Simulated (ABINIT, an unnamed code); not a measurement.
# HCl (Imm2): bands and cutoff in G0W0 with ABINIT

Aim: raise bands and screening cutoff together for HCl (Imm2) and follow gap and time.

Method: LDA and many-body steps on it, plane waves, in ABINIT 10.8.3.

**1. The structure**

Symmetry: Imm2, No. 44, orthorhombic system. Conventional cell: a = 4.251 Å, b = 5.748 Å, c = 4.344 Å, α = 90.00°, β = 90.00°, γ = 90.00°. Nearest to H lie 1 Cl at 1.28 Å. Cl has 1 H at 1.28 Å nearest. Farther neighbours and most contacts between anions are not listed.

The cell and positions are those that the Materials Project relaxed with its own functionals (PBE, PBE+U or r2SCAN), kept fixed.

**2. Empty states on the mesh, 4×4×4 mesh, 170 bands**

This step: ABINIT 10.8.3; DFT, LDA, plane waves, norm-conserving pseudopotentials.

The sums over transitions need many empty states on a uniform mesh; this step solves for them.

run.abi

```
acell 3*1.0 Angstrom
rprim 
  -2.125369000000 2.874181000000 2.171904000000
  2.125369000000 -2.874181000000 2.171904000000
  2.125369000000 2.874181000000 -2.171904000000
ntypat 2
znucl 1 17
natom 2
typat 1 2
xred 
  0.686524000000 0.686524000000 0.000000000000
  0.981476000000 0.981476000000 0.000000000000
pp_dirpath "pseudos"
pseudos "H.upf, Cl.upf"
ecut 31
ngkpt 4 4 4
nshiftk 1
shiftk 0 0 0
kptopt 1
chksymbreak 0
irdden 1
istwfk *1
nband 170
prtvol 0
optdriver 6
gwr_task "HDIAGO"
paral_kgb 0
occopt 1
indata_prefix "in"
outdata_prefix "out"
tmpdata_prefix "tmp"
```

The run is started by

```console
$ OMP_NUM_THREADS=1 mpirun -n 4 abinit run.abi > log
```

Output:

```text
.Version 10.8.3 of ABINIT. v10.8.2 released Aug 2026.

 Symmetries : space group Im m 2 (# 44); Bravais oI (body-center ortho.)
[... echo of the input left out ...]
== DATASET  1 ==================================================================
-   mpi_nproc: 4, omp_nthreads: 1 (-1 if OMP is not activated)

--- !DatasetInfo
iteration_state: {dtset: 1, }
dimensions: {natom: 2, nkpt: 18, mband: 170, nsppol: 1, nspinor: 1, nspden: 1, mpw: 2970, }
cutoff_energies: {ecut:  31.0, pawecutdg:  -1.0, }
[...]
Direct band gap semiconductor
 Fundamental gap:     4.804 (eV)
   VBM:    -4.116 (eV) at k: [ 0.0000E+00,  0.0000E+00,  0.0000E+00]
   CBM:     0.687 (eV) at k: [ 0.0000E+00,  0.0000E+00,  0.0000E+00]
 Direct gap:         4.804 (eV) at k: [ 0.0000E+00,  0.0000E+00,  0.0000E+00]

== END DATASET(S) ==============================================================
================================================================================

 -outvars: echo values of variables after computation  --------
           etotal      0.0000000000E+00
            nband         170
             nkpt          18
          spgroup          44
 [... the other variables as echoed above ...]

 Calculation completed.
```

It took 72 s on 4 MPI ranks of Intel Xeon Platinum 8488C (Sapphire Rapids), shared host; peak memory 2.2 GiB.

This step gave:

| Item | Value |
| --- | --- |
| gap | 4.804 eV |
| k of the valence top | 0, 0, 0 |
| k of the conduction bottom | 0, 0, 0 |
| least direct gap | 4.804 eV |
| k points computed | 18 |
| lowest point of the top converged band, above the valence top | 115.3017 eV |

On this mesh the gap is 4.804 eV.

The density comes from a self-consistent run that is not shown.

**3. Screening, 4×4×4 mesh, 23 bands, screening to 76.2 eV**

The RPA dielectric matrix is built and inverted for each q.

This step: RPA screening on LDA, plane waves, norm-conserving pseudopotentials.

Changes to run.abi since step 2:

```diff
@@ -20,10 +20,11 @@
 chksymbreak 0
-irdden 1
 istwfk *1
-nband 170
-prtvol 0
-optdriver 6
-gwr_task "HDIAGO"
-paral_kgb 0
 occopt 1
+irdwfk 1
+optdriver 3
+nband 23
+ecuteps 2.8
+inclvkb 2
+awtr 1
+symchi 1
 indata_prefix "in"
```

Output:

```text
.Version 10.8.3 of ABINIT. v10.8.2 released Aug 2026.

 Symmetries : space group Im m 2 (# 44); Bravais oI (body-center ortho.)
[... echo of the input left out ...]
== DATASET  1 ==================================================================
-   mpi_nproc: 4, omp_nthreads: 1 (-1 if OMP is not activated)

--- !DatasetInfo
iteration_state: {dtset: 1, }
dimensions: {natom: 2, nkpt: 18, mband: 23, nsppol: 1, nspinor: 1, nspden: 1, mpw: 2970, }
cutoff_energies: {ecut:  31.0, pawecutdg:  -1.0, }
electrons: {nelect:   8.00000000E+00, charge:   0.00000000E+00, occopt:   1.00000000E+00, tsmear:   1.00000000E-02, }

 SCREENING: Calculation of the susceptibility and dielectric matrices

 Based on a program developped by R.W. Godby, V. Olevano, G. Onida, and L. Reining.
 Incorporated in ABINIT by V. Olevano, G.-M. Rignanese, and M. Torrent.
.Using double precision arithmetic ; gwpc =  8

[... cell and pseudopotentials left out ...]
--------------------------------------------------------------------------------

 ==== K-mesh for the wavefunctions ====
 Number of points in the irreducible wedge :    18
[... list of points left out ...]
 Together with  4 symmetry operations and time-reversal symmetry
 yields    64 points in the full Brillouin Zone.

 ==== Q-mesh for the screening function ====
 Number of points in the irreducible wedge :    18
[... list of points left out ...]
 Together with  4 symmetry operations and time-reversal symmetry
 yields    64 points in the full Brillouin Zone.

 setmesh: FFT mesh size selected  =    24x   24x   24
          total number of points  =        13824

 vcoul_init : cutoff-mode = AUXILIARY_FUNCTION
 q-points for optical limit:   1
     1)      0.000010    0.000020    0.000030

- screening: taking advantage of time-reversal symmetry
- Maximum band index for partially occupied states nbvw = 4
- Remaining bands to be divided among processors   nbcw = 19
- Number of bands treated by each node ~4

 Number of electrons calculated from density =    8.0000; Expected =    8.0000
 average of density, n =  0.022338
 r_s =    2.2027
 omega_plasma =   14.4171 [eV]

 calculating chi0 at frequencies [eV] :
  1    0.000000E+00    0.000000E+00
  2    0.000000E+00    1.441709E+01

--------------------------------------------------------------------------------
  q-point number  1        q = ( 0.000000, 0.000000, 0.000000) [r.l.u.]
--------------------------------------------------------------------------------
[... chi0 elements left out ...]
 For q-point:  0.000010 0.000020 0.000030
  dielectric constant =   1.7833
  dielectric constant without local fields =   2.1124

  Average fulfillment of the sum rule on Im[epsilon] for q-point    1 :     45.84  [%]
[... wings left out ...]
  q-point number  2        q = ( 0.250000, 0.000000, 0.000000) [r.l.u.]
--------------------------------------------------------------------------------
[... chi0 elements left out ...]
  Average fulfillment of the sum rule on Im[epsilon] for q-point    2 :     70.84  [%]

 [... 16 further q-points ...]
```

The job ended after 5.4 s (4 MPI ranks; peak memory 0.48 GiB; 21 s of CPU time).

Numbers from this step:

```
ε∞ with local fields, on this mesh, along the program's q direction : 1.783
the same without local fields                                       : 2.112
plasma frequency                                                    : 14.42 eV
plane waves in the screening matrix                                 : 65
```

Local fields lower ε∞ by 16 %. On a Γ-centred mesh this coarse the value itself is usually too large, while a short band sum pulls it down.

**4. 23 bands, 76.2 eV**

The self-energy is evaluated for the states that the input lists, and the levels follow from it, in one-shot runs by the linearised quasiparticle equation.

This step: G0W0 on LDA, plane waves, norm-conserving pseudopotentials.

Changes to run.abi since step 3:

```diff
@@ -23,8 +23,15 @@
 irdwfk 1
-optdriver 3
+optdriver 4
 nband 23
+gwcalctyp 0
+ecutsigx 31
+symsigma 1
+nkptgw 1
+kptgw 
+  0.0000000000 0.0000000000 0.0000000000
+bdgw 
+  3 6
 ecuteps 2.8
-inclvkb 2
-awtr 1
-symchi 1
+irdscr 1
+ppmodel 1
 indata_prefix "in"
```

Output:

```text
.Version 10.8.3 of ABINIT. v10.8.2 released Aug 2026.

 Symmetries : space group Im m 2 (# 44); Bravais oI (body-center ortho.)
[... echo of the input left out ...]
== DATASET  1 ==================================================================
-   mpi_nproc: 4, omp_nthreads: 1 (-1 if OMP is not activated)

--- !DatasetInfo
iteration_state: {dtset: 1, }
dimensions: {natom: 2, nkpt: 18, mband: 23, nsppol: 1, nspinor: 1, nspden: 1, mpw: 2970, }
cutoff_energies: {ecut:  31.0, pawecutdg:  -1.0, }
electrons: {nelect:   8.00000000E+00, charge:   0.00000000E+00, occopt:   1.00000000E+00, tsmear:   1.00000000E-02, }

 SIGMA: Calculation of the GW corrections

 Based on a program developped by R.W. Godby, V. Olevano, G. Onida, and L. Reining.
 Incorporated in ABINIT by V. Olevano, G.-M. Rignanese, and M. Torrent.
.Using double precision arithmetic ; gwpc =  8

[... cell and pseudopotentials left out ...]
--------------------------------------------------------------------------------

 ==== K-mesh for the wavefunctions ====
 Number of points in the irreducible wedge :    18
[... list of points left out ...]
 Together with  4 symmetry operations and time-reversal symmetry
 yields    64 points in the full Brillouin Zone.

 ==== Q-mesh for screening function ====
 Number of points in the irreducible wedge :    18
[... list of points left out ...]
 Together with  4 symmetry operations and time-reversal symmetry
 yields    64 points in the full Brillouin Zone.

 vcoul_init : cutoff-mode = AUXILIARY_FUNCTION
 q-points for optical limit:   1
     1)      0.000010    0.000020    0.000030
 setmesh: FFT mesh size selected  =    45x   45x   45
          total number of points  =        91125

 Number of electrons calculated from density =    8.0000; Expected =    8.0000
 average of density, n =  0.022338
 r_s =    2.2027
 omega_plasma =   14.4171 [eV]

 === KS Band Gaps ===
  >>>> For spin  1
   Minimum direct gap =   4.8039 [eV], located at k-point      :   0.0000  0.0000  0.0000
   Fundamental gap    =   4.8039 [eV], Top of valence bands at :   0.0000  0.0000  0.0000
                                       Bottom of conduction at :   0.0000  0.0000  0.0000
 SIGMA fundamental parameters:
 PLASMON POLE MODEL  1
 number of plane-waves for SigmaX                 2929
 number of plane-waves for SigmaC and W             65
 number of plane-waves for wavefunctions          2929
 number of bands                                    23
 number of independent spin polarizations            1
 number of spinorial components                      1
 number of k-points in IBZ                          18
 number of q-points in IBZ                          18
 number of symmetry operations                       4
 number of k-points in BZ                           64
 number of q-points in BZ                           64
 number of frequencies for dSigma/dE                 9
 frequency step for dSigma/dE [eV]                0.25
 number of omega for Sigma on real axis              0
 max omega for Sigma on real axis  [eV]           0.00
 zcut for avoiding poles [eV]                     0.10

 EPSILON^-1 parameters (SCR file):
 dimension of the eps^-1 matrix on file             65
 dimension of the eps^-1 matrix used                65
 number of plane-waves for wavefunctions          2929
 number of bands                                    23
 number of q-points in IBZ                          18
 number of frequencies                               2
 number of real frequencies                          1
 number of imag frequencies                          1

 matrix elements of self-energy operator (all in [eV])

 Perturbative Calculation

--- !SelfEnergy_ee
iteration_state: {dtset: 1, }
kpoint     : [   0.000,    0.000,    0.000, ]
spin       : 1
KS_gap     :    4.804
QP_gap     :    8.985
Delta_QP_KS:    4.181
data: !SigmaeeData |
     Band     E0 <VxcDFT>   SigX SigC(E0)      Z dSigC/dE  Sig(E)    E-E0       E
        3  -4.126 -14.190 -19.043   2.134   0.834  -0.199 -16.458  -2.268  -6.394
        4  -4.116 -14.184 -19.052   2.130   0.834  -0.199 -16.467  -2.283  -6.400
        5   0.687  -7.481  -3.244  -2.089   0.884  -0.132  -5.583   1.898   2.585
        6   4.450  -9.304  -4.337  -1.950   0.874  -0.145  -6.668   2.636   7.086

== END DATASET(S) ==============================================================
================================================================================

 -outvars: echo values of variables after computation  --------
           etotal      0.0000000000E+00
            nband          23
             nkpt          18
          spgroup          44
 [... the other variables as echoed above ...]

 Calculation completed.
```

It took 2.1 s on 4 MPI ranks; peak memory 0.14 GiB.

This step gave:

- G0W0 gap on the points computed: 8.979 eV
- starting gap on the mesh: 4.804 eV
- k of the valence top: 0, 0, 0
- k of the conduction bottom: 0, 0, 0
- Z at the valence top: 0.834
- Z at the conduction bottom: 0.884
- least direct G0W0 gap on the computed points: 8.979 eV

The gap on the mesh goes from 4.80 eV to 8.98 eV, a correction of +4.18 eV.

**5. Screening, 4×4×4 mesh, 68 bands, screening to 141.5 eV**

This step: RPA screening on LDA, plane waves, norm-conserving pseudopotentials.

Changes to run.abi since step 4:

```diff
@@ -23,15 +23,8 @@
 irdwfk 1
-optdriver 4
-nband 23
-gwcalctyp 0
-ecutsigx 31
-symsigma 1
-nkptgw 1
-kptgw 
-  0.0000000000 0.0000000000 0.0000000000
-bdgw 
-  3 6
-ecuteps 2.8
-irdscr 1
-ppmodel 1
+optdriver 3
+nband 68
+ecuteps 5.2
+inclvkb 2
+awtr 1
+symchi 1
 indata_prefix "in"
```

Output:

```text
.Version 10.8.3 of ABINIT. v10.8.2 released Aug 2026.

 Symmetries : space group Im m 2 (# 44); Bravais oI (body-center ortho.)
[... echo of the input left out ...]
== DATASET  1 ==================================================================
-   mpi_nproc: 4, omp_nthreads: 1 (-1 if OMP is not activated)

--- !DatasetInfo
iteration_state: {dtset: 1, }
dimensions: {natom: 2, nkpt: 18, mband: 68, nsppol: 1, nspinor: 1, nspden: 1, mpw: 2970, }
cutoff_energies: {ecut:  31.0, pawecutdg:  -1.0, }
electrons: {nelect:   8.00000000E+00, charge:   0.00000000E+00, occopt:   1.00000000E+00, tsmear:   1.00000000E-02, }

 SCREENING: Calculation of the susceptibility and dielectric matrices

 Based on a program developped by R.W. Godby, V. Olevano, G. Onida, and L. Reining.
 Incorporated in ABINIT by V. Olevano, G.-M. Rignanese, and M. Torrent.
.Using double precision arithmetic ; gwpc =  8

[... cell and pseudopotentials left out ...]
--------------------------------------------------------------------------------

 ==== K-mesh for the wavefunctions ====
 Number of points in the irreducible wedge :    18
[... list of points left out ...]
 Together with  4 symmetry operations and time-reversal symmetry
 yields    64 points in the full Brillouin Zone.

 ==== Q-mesh for the screening function ====
 Number of points in the irreducible wedge :    18
[... list of points left out ...]
 Together with  4 symmetry operations and time-reversal symmetry
 yields    64 points in the full Brillouin Zone.

 setmesh: FFT mesh size selected  =    24x   24x   24
          total number of points  =        13824

 vcoul_init : cutoff-mode = AUXILIARY_FUNCTION
 q-points for optical limit:   1
     1)      0.000010    0.000020    0.000030

- screening: taking advantage of time-reversal symmetry
- Maximum band index for partially occupied states nbvw = 4
- Remaining bands to be divided among processors   nbcw = 64
- Number of bands treated by each node ~16

 Number of electrons calculated from density =    8.0000; Expected =    8.0000
 average of density, n =  0.022338
 r_s =    2.2027
 omega_plasma =   14.4171 [eV]

 calculating chi0 at frequencies [eV] :
  1    0.000000E+00    0.000000E+00
  2    0.000000E+00    1.441709E+01

--------------------------------------------------------------------------------
  q-point number  1        q = ( 0.000000, 0.000000, 0.000000) [r.l.u.]
--------------------------------------------------------------------------------
[... chi0 elements left out ...]
 For q-point:  0.000010 0.000020 0.000030
  dielectric constant =   1.7845
  dielectric constant without local fields =   2.1166

  Average fulfillment of the sum rule on Im[epsilon] for q-point    1 :     70.81  [%]
[... wings left out ...]
  q-point number  2        q = ( 0.250000, 0.000000, 0.000000) [r.l.u.]
--------------------------------------------------------------------------------
[... chi0 elements left out ...]
  Average fulfillment of the sum rule on Im[epsilon] for q-point    2 :     80.65  [%]

 [... 16 further q-points ...]
```

The job ended after 16 s (4 MPI ranks; peak memory 0.68 GiB).

This step gave:

* ε∞ with local fields, on this mesh, along the program's q direction: 1.784
* the same without local fields: 2.117
* plasma frequency: 14.42 eV
* plane waves in the screening matrix: 189

(Continued in part 2 of 2.)

[Paths, hosts, dates, memory and timing lines, banners, echoed tables and standing remarks are left out of the program output.]

[Logs are printed without paths, hosts, clocks, repeated set-up lines and the standing remarks that a program may print on its own settings, such as how far it seeks lower states.]

[Runs of the session that timed out or met a known fault of the program may be left out.]

[Hosts, paths, dates, database ids (printed as entryN), source tags and the programs' standing remarks are cut or masked in the printed files.]

[G0W0 gaps are taken among the corrected bands and points alone; a level outside them can change the order at an edge.]

[Where the unnamed code stands beside ABINIT at settings called matched, ABINIT's density can come from a denser mesh and the files from another edition; pairs whose starting gaps differed by over 0.03 eV were left out, so agreement reads better than it is.]
